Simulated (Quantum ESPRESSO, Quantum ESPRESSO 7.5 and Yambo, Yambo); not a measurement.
**SnTe (Fm-3m): G0W0 with and without spin-orbit coupling**

Wanted: the effect of spin-orbit coupling on the quasiparticle gap of SnTe (Fm-3m).

Calculated with Quantum ESPRESSO 7.5 and Yambo 5.3.0; PBE and many-body steps on it, plane waves.

This is a report of a sequence of runs, with most program output left out.

The database entry behind the starting cell differs from later determinations by our own check (about 0.3 % short), so it need not match the best structure at ambient conditions.

## (1) Set-up

Symmetry: Fm-3m, No. 225, cubic system. Conventional cell: a = 6.302 Å, b = 6.302 Å, c = 6.302 Å, α = 90.00°, β = 90.00°, γ = 90.00°. Nearest to Sn lie 6 Te at 3.15 Å. Te has 6 Sn at 3.15 Å nearest. Farther neighbours and most contacts between anions are not listed.

The cell and positions come from the Crystallography Open Database and are kept as given unless a step says otherwise. Spin-orbit coupling is left out unless a step names it.

## (2) Empty states on the mesh, 4×4×4 mesh, 129 bands

This step: Quantum ESPRESSO 7.5; DFT, PBE, plane waves, norm-conserving pseudopotentials.

The sums over transitions need many empty states on a uniform mesh; this step solves for them.

File pw.in:

```
&control
  calculation = 'nscf'
  prefix = 'x'
  outdir = 'o'
  pseudo_dir = 'pseudo'
/
&system
  ibrav = 0
  nat = 2
  ntyp = 2
  ecutwfc = 88.0
  nbnd = 129
  force_symmorphic = .true.
/
&electrons
  conv_thr = 1e-9
  electron_maxstep = 80
  diago_full_acc = .true.
  diago_thr_init = 5e-6
/
ATOMIC_SPECIES
  Sn 118.71 Sn.upf
  Te 127.6 Te.upf
CELL_PARAMETERS angstrom
  -0.0000000000 3.1508500000 3.1508500000
  3.1508500000 -0.0000000000 3.1508500000
  3.1508500000 3.1508500000 -0.0000000000
ATOMIC_POSITIONS crystal
  Sn 0.0000000000 0.0000000000 0.0000000000
  Te 0.5000000000 0.5000000000 0.5000000000
K_POINTS automatic
  4 4 4 0 0 0
```

Launch:

```bash
OMP_NUM_THREADS=1 mpirun -n 4 pw.x -nk 4 -in pw.in > pw.out
```

It took 20 s on 4 MPI ranks of Arm Neoverse V1, shared host; peak memory 0.49 GiB.

Numbers from this step:

| Quantity | Value |
| --- | --- |
| gap | 0.09347 eV |
| k of the valence top | 0, 0, -0.5 |
| k of the conduction bottom | 0, 0, -0.5 |
| least direct gap | 0.09347 eV |
| k points computed | 8 |
| lowest point of the top converged band, above the valence top | 69.2892 eV |

On this mesh the gap is 0.093 eV.

The density comes from a self-consistent run that is not shown.

## (3) Conversion and set-up

This step: Yambo 5.3.0; conversion and set-up on PBE, plane waves, norm-conserving pseudopotentials.

The states are converted to the many-body program's format and the q mesh is built.

Launch:

```bash
(cd o/x.save; p2y > p2y.log; mv SAVE ../..); yambo > setup.log
```

## (4) Scalar-relativistic

Now the one-shot GW correction: screening in the RPA, then the self-energy of the levels asked for.

This step: G0W0 on PBE, plane waves, norm-conserving pseudopotentials.

File gw1.in:

```
HF_and_locXC
gw0
dyson
ppa
em1d
rim_cut
RandQpts= 1000000
RandGvec= 1 RL
EXXRLvcs= 88 Ry
VXCRLvcs= 352 Ry
Chimod= "HARTREE"
% BndsRnXp
 1 | 129 |
%
NGsBlkXp= 11.5 Ry
% LongDrXp
 1 | 1 | 1 |
%
% GbndRnge
 1 | 129 |
%
DysSolver= "n"
ExtendOut
PPAPntXp= 27.21138 eV
% QPkrange
 3 | 3 | 22 | 25 |
 1 | 1 | 22 | 25 |
%
```

Launch:

```bash
OMP_NUM_THREADS=1 mpirun -n 4 yambo -F gw1.in -J gw1 -C gw1 > gw1.log
```

This step gave:

* G0W0 gap on the points computed: 0.1847 eV
* starting gap on the mesh: 0.09347 eV
* k of the valence top: 0, 0, -0.5
* k of the conduction bottom: 0, 0, -0.5
* least direct G0W0 gap on the computed points: 0.1847 eV
* Z at the valence top: 0.7918
* Z at the conduction bottom: 0.7859

The gap on the mesh goes from 0.09 eV to 0.18 eV, a correction of +0.09 eV.

## (5) Empty states on the mesh, 4×4×4 mesh, 258 bands

This step: Quantum ESPRESSO 7.5; DFT, PBE with spin-orbit coupling, plane waves, norm-conserving pseudopotentials.

pw.in, as its differences from that of step 2:

```diff
@@ -11,4 +11,6 @@
   ecutwfc = 88.0
-  nbnd = 129
+  nbnd = 258
   force_symmorphic = .true.
+  noncolin = .true.
+  lspinorb = .true.
 /
```

Launch:

```bash
OMP_NUM_THREADS=1 mpirun -n 4 pw.x -nk 4 -in pw.in > pw.out
```

Wall time 84 s (4 MPI ranks); peak memory 1.3 GiB; 5.6 min of CPU time.

This step gave:

```yaml
gap: 0.2638 eV
k_of_the_valence_top: 0, 0, -0.5
k_of_the_conduction_bottom: 0, 0, -0.5
least_direct_gap: 0.2638 eV
k_points_computed: 8
lowest_point_of_the_top_converged_band_above_the_valence_top: 69.9744 eV
```

On this mesh the gap is 0.264 eV.

The density comes from a self-consistent run that is not shown, made with spin-orbit coupling and fully relativistic files.

## (6) Conversion and set-up

This step: Yambo 5.3.0; conversion and set-up on PBE with spin-orbit coupling, plane waves, norm-conserving pseudopotentials.

Launch:

```bash
(cd o/x.save; p2y > p2y.log; mv SAVE ../..); yambo > setup.log
```

## (7) With spin-orbit coupling

This step: G0W0 on PBE with spin-orbit coupling, plane waves, norm-conserving pseudopotentials.

File gw4.in:

```
HF_and_locXC
gw0
dyson
ppa
em1d
rim_cut
RandQpts= 1000000
RandGvec= 1 RL
EXXRLvcs= 88 Ry
VXCRLvcs= 352 Ry
Chimod= "HARTREE"
% BndsRnXp
 1 | 258 |
%
NGsBlkXp= 11.5 Ry
% LongDrXp
 1 | 1 | 1 |
%
% GbndRnge
 1 | 258 |
%
DysSolver= "n"
ExtendOut
PPAPntXp= 27.21138 eV
% QPkrange
 3 | 3 | 43 | 50 |
 1 | 1 | 43 | 50 |
%
```

Launch:

```bash
OMP_NUM_THREADS=2 mpirun -n 2 yambo -F gw4.in -J gw4 -C gw4 > gw4.log
```

Numbers from this step:

* G0W0 gap on the points computed: 0.3413 eV
* starting gap on the mesh: 0.2638 eV
* k of the valence top: 0, 0, -0.5
* k of the conduction bottom: 0, 0, -0.5
* least direct G0W0 gap on the computed points: 0.3413 eV
* Z at the valence top: 0.7911
* Z at the conduction bottom: 0.7872

Against G0W0 in Yambo (4×4×4 mesh, 129 bands, screening to 156.5 eV, Godby-Needs plasmon pole), the gap moves by +0.157 eV.

## (8) Side by side

| run | mesh | bands | screening cutoff (eV) | DFT gap (eV) | gap on the mesh (eV) | direct (eV) |
| --- | --- | --- | --- | --- | --- | --- |
| scalar-relativistic | 4×4×4 | 129 | 156.5 | 0.093 | 0.185 | 0.185 |
| with spin-orbit coupling | 4×4×4 | 258 | 156.5 | 0.264 | 0.341 | 0.341 |

## (9) Outcome

| Property | Result |
| --- | --- |
| scalar-relativistic | 0.185 eV |
| with spin-orbit coupling | 0.341 eV |
| known limits | not at the basis limit; model gap, bands may invert with spin-orbit coupling; no spin-orbit coupling in some runs; coarse k mesh |

What this shows: With spin-orbit coupling: +0.157 eV against scalar-relativistic, +0.170 eV of it in the start. Bands and cutoff are finite, so the gap is not at the basis limit. The miss can reach some tenths of an eV and take either sign; the mesh is an error of its own. In the G0W0 runs levels were corrected at 2 k points alone, so a gap called «on the mesh» is the least over those, and an edge elsewhere would be missed. The 4×4×4 mesh is coarse for this cell, which bears on the long-range parts of exchange and screening. With atoms this heavy and so narrow a gap, spin-orbit coupling can invert the bands. These scalar-relativistic gaps are then model values, not to be set against experiment, and a spin-orbit change taken from DFT can't simply be added.

[Paths, hosts, dates, memory and timing lines, banners, echoed tables and standing remarks are left out of the program output.]

[Logs are printed without paths, hosts, clocks, repeated set-up lines and the standing remarks that a program may print on its own settings, such as how far it seeks lower states.]

[Runs of the session that timed out or met a known fault of the program may be left out.]

[Hosts, paths, dates, database ids (printed as entryN), source tags and the programs' standing remarks are cut or masked in the printed files.]
